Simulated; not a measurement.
**Formation energy and levels of the substitutional impurity Bi_O in RbIO3 (R3m)**

Charge states of Bi_O in RbIO3 (R3m), set against the band edges. Model: a cell of 60 host atoms with 1 O taken out and 1 Bi put in.

Program: an electronic-structure code. Level of theory: place-levels on PBEsol runs: charge-transition levels and formation energies with image-charge correction and potential alignment at the atomic sites. Results are calculated unless marked as measured.

### Step 1. Set-up

The cell holds 60 atoms: 12 Rb, 12 I, 35 O and 1 Bi. Cell: a = 10.058 Å, b = 10.058 Å, c = 12.619 Å, α = 71.7°, β = 71.7°, γ = 65.8°. It derives from RbIO3 (space group R3m). Nearest the centre at fractional (0.520, 0.372, 0.388): Bi23 at 0.00 Å, I11 at 1.83 Å, I40 at 2.67 Å, O14 at 2.80 Å, O29 at 2.80 Å, Rb5 at 3.04 Å, Rb32 at 3.18 Å, Rb4 at 3.18 Å.

The host's dielectric constants go in as inputs: (4.11, 4.11, 3.51) for the electrons alone, (9.15, 9.15, 7.48) with the ions, from a response run on this crystal (DFPT, PBEsol) at that run's own cell.

The cell's shortest repeat is 10.1 Å.

### Step 2. The runs of each charge state

Levels follow from differences of total energies between charge states, each relaxed by itself.

Each atom starts 0.05 Å or so off its site in a random direction. Forces are taken at one point at (¼, ¼, ¼). The cell holds 1 electron more than the neutral one, with a uniform background that keeps it neutral on the whole.

The sampling was tested on the host first: at the k-points planned (1x1x1 shifted 0.25 0.25 0.25) its energy lies -0.004 eV an atom from the dense-mesh value, under the bound of 0.02 eV set for this test; that bounds the host's error, not the defect's.

One state's input; the others differ in charge, spin, start and seed, and in occupations where the table says so.

Input file qm1.relax/input.yaml:

```yaml
crystal:
  lattice:
    - [-3.1548727, 5.46439986, 7.83265126]
    - [6.3097454, 5.0e-08, 7.8326513]
    - [6.3097454, 10.92879962, -7.0e-08]
  atoms:
    - { symbol: Rb, position: [0.2571769, 0.2571769, 0.37141155] }
    - { symbol: Rb, position: [0.2571769, 0.59051023, 0.03807822] }
[... 1 atom line left out ...]
    - { symbol: Rb, position: [0.7571769, 0.09051023, 0.28807822] }
    - { symbol: Rb, position: [0.7571769, 0.42384356, 0.45474488] }
[... 5 atom lines left out ...]
    - { symbol: I, position: [0.50137521, 0.50137521, 0.24931239] }
[... 2 atom lines left out ...]
    - { symbol: O, position: [0.29807874, 0.59345319, 0.27711702] }
[... 2 atom lines left out ...]
    - { symbol: O, position: [0.79807874, 0.42678652, 0.19378368] }
[... 1 atom line left out ...]
    - { symbol: O, position: [0.01960958, 0.20525569, 0.3045491] }
[... 2 atom lines left out ...]
    - { symbol: O, position: [0.51960958, 0.03858902, 0.22121577] }
    - { symbol: Bi, position: [0.51960958, 0.37192235, 0.38788244] }
    - { symbol: O, position: [0.51960958, 0.70525569, 0.0545491] }
[... 4 atom lines left out ...]
    - { symbol: O, position: [0.51960958, 0.37192235, 0.1663516] }
    - { symbol: O, position: [0.51960958, 0.70525569, 0.33301827] }
[... 1 atom line left out ...]
    - { symbol: Rb, position: [0.2571769, 0.59051023, 0.53807822] }
[... 7 atom lines left out ...]
    - { symbol: I, position: [0.50137521, 0.16804188, 0.58264573] }
[... 2 atom lines left out ...]
    - { symbol: O, position: [0.29807874, 0.26011985, 0.61045035] }
[... 2 atom lines left out ...]
    - { symbol: O, position: [0.79807874, 0.09345319, 0.52711702] }
[... 5 atom lines left out ...]
    - { symbol: O, position: [0.51960958, 0.03858902, 0.72121577] }
[... 1 atom line left out ...]
    - { symbol: O, position: [0.51960958, 0.70525569, 0.5545491] }
[... 3 atom lines left out ...]
    - { symbol: O, position: [0.51960958, 0.03858902, 0.49968493] }
    - { symbol: O, position: [0.51960958, 0.37192235, 0.6663516] }
    - { symbol: O, position: [0.51960958, 0.70525569, 0.83301827] }
  host:
    repeats: [1, 1, 2]
    atoms:
      - { symbol: Rb, position: [0.2571769, 0.2571769, 0.7428231] }
      - { symbol: Rb, position: [0.2571769, 0.59051023, 0.07615644] }
      # ... 28 more atoms of the perfect host
total_charge: -1
basis:
  ecutwfc: 420
  xc_grid: 2
hamiltonian:
  xc: pbesol
kpoints:
  mp_grid: { grid: [1, 1, 1], shift: [0.25, 0.25, 0.25] }
scf:
  occupations: { method: fixed }
  max_iter: 100
output:
  forces: true
  charged_corrections:
    epsilon: [4.11, 4.11, 3.51]
    static_epsilon: [9.15, 9.15, 7.48]
    defect_position: [0.51961, 0.371922, 0.387882]
relax:
  f_tol: 0.02
  max_steps: 80
  random_displacement: { amplitude: 0.05, seed: 1443 }
checkpoint:
  write: "../qm1.relax.run"
  compress: false
  write_wavefunctions: true
  write_every: 100000
```

Run with:

```bash
$ dft run input.yaml --threads 4 --pin off --max-ram 7536MiB --backend cpu --events-out ev --progress --plain --runs-dir out
```

Defect states can disperse in a cell of this size, so the energy is taken again at a 2×2×2 shifted mesh, on the relaxed structure.

The run of this state that the levels use, under PBEsol:

Input file qm1.point/input.yaml:

```yaml
crystal:
  checkpoint: "../qm1.relax.run"
  host: checkpoint
total_charge: -1
basis:
  ecutwfc: 420
  xc_grid: 2
hamiltonian:
  xc: pbesol
kpoints:
  mp_grid: { grid: [2, 2, 2], shift: [0.5, 0.5, 0.5] }
scf:
  occupations: { method: fermi_dirac, width: 0.01 }
  max_iter: 100
output:
  forces: true
  eigenvalues: true
  charged_corrections:
    epsilon: [4.11, 4.11, 3.51]
    static_epsilon: [9.15, 9.15, 7.48]
    defect_position: [0.51961, 0.371922, 0.387882]
  eigenstates: { localisation: true }
  populations: true
  band_densities: [{ bands: [v1, v1] }, { bands: [c1, c1] }]
  write_density: true
  write_potential: true
  volumetric_format: npy
  elf: true
checkpoint:
  read: "../qm1.relax.run"
  write: "../qm1.point.run"
  compress: false
  write_wavefunctions: false
  write_every: 100000
```

Relaxations under PBEsol at one point at (¼, ¼, ¼); times on 4 threads of Arm Neoverse V1, shared host:

| charge | moment (μB) | occupations | outcome | steps | largest displacement against the far atoms (Å) | time |
| --- | --- | --- | --- | --- | --- | --- |
| −1 | 0 | fixed | converged | 14 | 0.64 | 4.6 min |
| 0 | 1 | fixed | converged | 15 | 0.83 | 9.9 min |

Single points under PBEsol at a 2×2×2 shifted mesh; times on 4 threads of Arm Neoverse V1, shared host:

| charge | moment (μB) | occupations | outcome | time |
| --- | --- | --- | --- | --- |
| −1 | 0 | fermi-dirac | converged | 2.5 min |
| 0 | 1 | fermi-dirac | converged | 5.3 min |

Distances (Å) from Bi23 to the nearest atoms after relaxation with PBEsol:

| charge | moment (μB) | 1. | 2. | 3. | 4. | 5. | 6. |
| --- | --- | --- | --- | --- | --- | --- | --- |
| −1 | 0 | I 2.68 | I 2.77 | O 3.15 | O 3.17 | Rb 3.24 | O 3.31 |
| 0 | 1 | I 2.77 | I 2.84 | O 2.89 | O 2.99 | Rb 3.17 | O 3.19 |

### Step 3. Levels against the band edges, PBEsol

A charged cell interacts with its images and the background, and its potential has another zero than the host's. place-levels removes the first by a point-charge model, screened by the static dielectric constant since the ions have relaxed around the charge, and the second by comparing potentials at atoms far from the defect.

The host is a run of the defect-free crystal in the same cutoffs, grids and k-points, so that basis and sampling errors cancel in part in the differences. Its band edges come from a run of the primitive cell that searches the zone for them. The host is run in a cell of 30 atoms on a matching mesh. Chemical potentials are energies per atom of O (O2 molecule) and Bi (A7 rhombohedral), run with the same functional and cutoff.

Input file levels.point.yaml:

```yaml
host:
  run: host.point.run
  levels_from: { run: edges.point.run }
states: [qm1.point.run, q0_M1.point.run]
geometry_from:
  qm1.point.run: qm1.relax.run
  q0_M1.point.run: q0_M1.relax.run
  host.point.run: host.relax.run
chemical_potentials:
  O:
    energy: -558.282649
    dataset: "<sha256 of the dataset>"
  Bi:
    energy: -12242.003205
    dataset: "<sha256 of the dataset>"
epsilon: [4.11, 4.11, 3.51]
static_epsilon: [9.15, 9.15, 7.48]
vertical:
  - { from: qm1.point.run, to: qm1.point_neutral.run }
```

Run with:

```bash
$ dft place-levels levels.point.yaml -- --threads 4 --pin off --max-ram 7536MiB
```

Numbers of over 12 decimals in the logs are rounded to 6 here.

Log:

```text
[... repeated set-up lines and file paths are left out, and long positions are rounded to six places ...]
(0/-1) 1.864 eV above the valence edge, 0.586 eV under the conduction edge
formation energy of charge 0: +6.199 eV with the Fermi level at the valence edge
formation energy of charge -1: +8.062 eV with the Fermi level at the valence edge
vertical -1 to 0: no energy, since no alignment is typed
  the change from vertical[0].from (qm1.point.run) to vertical[0].to (qm1.point_neutral.run): by its potential at epsilon [4.11, 4.11, 3.51] it stands at 0.500 0.342 0.411, with an rms radius of about 3.5 Å (0.7 2.1 2.7 Å across the planes of the cell's [...]
  edges by pbesol of host.levels_from (edges.point.run), its mesh sampled to repeats of 26.89 Å (the valence edge +0.155 eV and the conduction edge -0.172 eV from those of the host's own run), gap 2.450 eV; the host is sampled to repeats of 21.86 Å
  the defect's cells are sampled to repeats of 21.86 Å, like sampling
  charge 0: +0.000 eV for its dipole among its images, +0.044 omitted
  charge -1: -159619.6026 eV with its correction of -0.173 eV, at epsilon [9.15, 9.15, 7.48], aligned at sites: +0.4053 eV, mean over 35 atomic sites at or beyond 5.03 Å from the host's site at [0.5209, 0.3726, 0.3880] by the defect at [0.5196, 0.3719, [...]
  of states[1] (q0_M1.point.run): its sublattices stand up to 0.0248 Å off the host's, which by the two runs' forces adds about +0.04 eV to its energy against the host's, and moves the band edges: relax the crystal first, and build the cells on it; [...]
  of states[0] (qm1.point.run): it parts from the run at its places by a charge that spreads by about 2.1 Å along one vector (1.6 Å or more is wide), by its potential at epsilon [4.11, 4.11, 3.51], taken for that of held ions (one typed too small widens it), [...]
  of vertical[0].from (qm1.point.run): its displacements don't fall off away from the defect: farther atoms stand 0.085 Å off the host's places. [...]
  vertical[0].to (qm1.point_neutral.run): levels filled in part (TS 0.004 eV): its energy is of no whole electron's
  of vertical[0].to (qm1.point_neutral.run): its displacements don't fall off away from the defect: farther atoms stand 0.085 Å off the host's places. [...]
```

It took 0.26 s on 4 threads of Arm Neoverse V1, shared host.

Levels between the charges placed, in eV above the valence top:

|  | gap (eV) | (0/−1) |
| --- | --- | --- |
| PBEsol | 2.45 | 1.86 |

Corrections by state:

| charge | moment (μB) | image terms and alignment (eV) | band filling (eV) | ε used | over the lowest of its charge, as the program ranks them, band filling apart (eV) |
| --- | --- | --- | --- | --- | --- |
| 0 | 1.0 | 0.000 | - | - | 0.000 |
| −1 | 0.0 | -0.173 | - | principal values (7.48, 9.15, 9.15) | 0.000 |

The charged structures listed were also run neutral, and place-levels reads from each pair, by the potential or the spins, how wide the charge is by which they differ; that can be the carrier of either run.

| charge | rms radius (Å) | spread where it is widest against the cell (Å) | wide from (Å) | reading |
| --- | --- | --- | --- | --- |
| −1 | 3.5 | 2.14 | 1.55 | wide |

The neutral runs of these pairs need not share the spin of the lowest neutral state, and very wide values only mean spread over the cell.

From the program's caveats on the states, each cut to its opening words:

- charge 0 (1 μB): its sublattices stand up to 0.0248 Å off the host's, which by the two runs' forces adds about +0.04 eV to its energy against the host's, and moves the band [...]
- charge 0 (1 μB): its displacements don't fall off away from the defect: farther atoms stand 0.075 Å off the host's places
- charge −1: it parts from the run at its places by a charge that spreads by about 2.1 Å along one vector (1.6 Å or more is wide), by its potential at epsilon [4.11, 4.11, [...]
- charge −1: the host's ions (past the first shell or, of a walk that freed a part, those that it held) aren't shown at rest: they stand up to 0.641 Å off their sites, 7.71 [...]
- charge −1: its sublattices stand up to 0.0167 Å off the host's, which by the two runs' forces adds about +0.01 eV to its energy against the host's, and moves the band [...]
- charge −1: its displacements don't fall off away from the defect: farther atoms stand 0.085 Å off the host's places

Chemical potentials of the elements' reference phases, run alike. Formation energies (elemental references), with the Fermi level at the valence top and at the conduction bottom (gap 2.45 eV):

| charge | at valence top (eV) | at conduction bottom (eV) | correction included (eV) |
| --- | --- | --- | --- |
| 0 | 6.20 | 6.20 | 0.00 |
| −1 | 8.06 | 5.61 | -0.17 |

Fermi level (eV), lowest formation energy (eV) and a bar from the least value:
```
     0.00       6.20 ##############################
     0.22       6.20 ##############################
     0.45       6.20 ##############################
     0.67       6.20 ##############################
     0.89       6.20 ##############################
     1.11       6.20 ##############################
     1.34       6.20 ##############################
     1.56       6.20 ##############################
     1.78       6.20 ##############################
     2.00       6.06 #######################
     2.23       5.83 ###########
     2.45       5.61
```

### Step 4. Effect of the sampling

The relaxations' own energies give the levels at their sampling, for comparison.

Input file levels.relax_mesh.yaml:

```yaml
host:
  run: host.relax.run
  levels_from: { run: edges.relax.run }
states: [qm1.relax.run, q0_M1.relax.run]
chemical_potentials:
  O:
    energy: -558.282649
    dataset: "<sha256 of the dataset>"
  Bi:
    energy: -12242.003205
    dataset: "<sha256 of the dataset>"
```

Run with:

```bash
$ dft place-levels levels.relax_mesh.yaml -- --threads 4 --pin off --max-ram 7536MiB
```

Log:

```text
(0/-1) 1.839 eV above the valence edge, 0.611 eV under the conduction edge
formation energy of charge 0: +5.837 eV with the Fermi level at the valence edge
formation energy of charge -1: +7.676 eV with the Fermi level at the valence edge
  edges by pbesol of host.levels_from (edges.relax.run), its mesh sampled to repeats of 26.89 Å (the valence edge +0.365 eV and the conduction edge -0.381 eV from those of the host's own run), gap 2.450 eV; the host is sampled to repeats of 10.93 Å
[... the lines on each state left out ...]
```

It took 0.12 s on 4 threads.

Levels between neighbouring charges, in eV above the valence top:

|  | gap (eV) | (0/−1) |
| --- | --- | --- |
| one point at (¼, ¼, ¼) | 2.45 | 1.84 |
| a 2×2×2 shifted mesh | 2.45 | 1.86 |

Going from one point at (¼, ¼, ¼) to a 2×2×2 shifted mesh moves the levels that carry no band-filling term by up to 0.02 eV and formation energies against the elements by up to 0.39 eV.

### Step 5. Summary of results

```json
{
 "gap of the host": "2.45 eV (PBEsol)",
 "level (0/minus 1)": "1.86 eV above the valence top",
 "lowest of the charges placed, just above the valence top (0.02 eV)": "0",
 "lowest of the charges placed, just below the conduction bottom (0.02 eV)": "−1",
 "lowest formation energy at mid-gap of the charges run, elemental references": "6.20 eV"
}
```

**Reading.** Of the charges placed (−1 and 0), the lowest changes at 1.86 eV (0/−1) above the valence top, in a gap of 2.45 eV. Charges above 0 and below −1 were not placed, so these runs say nothing of levels that involve them. States placed: 0 at 1 μB; −1 at 0 μB. Other spin states or structures, where not listed, weren't placed. Bi is taken at its element; compounds, which aren't counted here, bound the chemical potentials and would shift these formation energies. Going from one point at (¼, ¼, ¼) to a 2×2×2 shifted mesh moves the levels that carry no band-filling term by up to 0.02 eV and formation energies against the elements by up to 0.39 eV. Limits: PBEsol makes the gap too small and tends to spread out bound carriers; where a gas molecule sets a chemical potential or the host's formation energy, its binding is uncorrected; spin–orbit coupling, which can matter with heavy atoms, is left out; force components of up to 0.60 eV/Å remain in a run at the final settings.

[Logs are printed without paths, hosts, clocks, repeated set-up lines and the standing remarks that a program may print on its own settings, such as how far it seeks lower states.]

[Hosts, paths, dates, database ids (printed as entryN), source tags and the programs' standing remarks are cut or masked in the printed files.]

[Where a table of states has a column of steps, it counts the stored structures, which are thinned; the runs took as many ionic steps or more.]

[A defect's name tells the site on which it was built; relaxed atoms can leave that site.]

[For some hosts the program warned that the k-mesh of the response run may be too coarse for force constants and the static dielectric constant; such warnings are not shown here.]
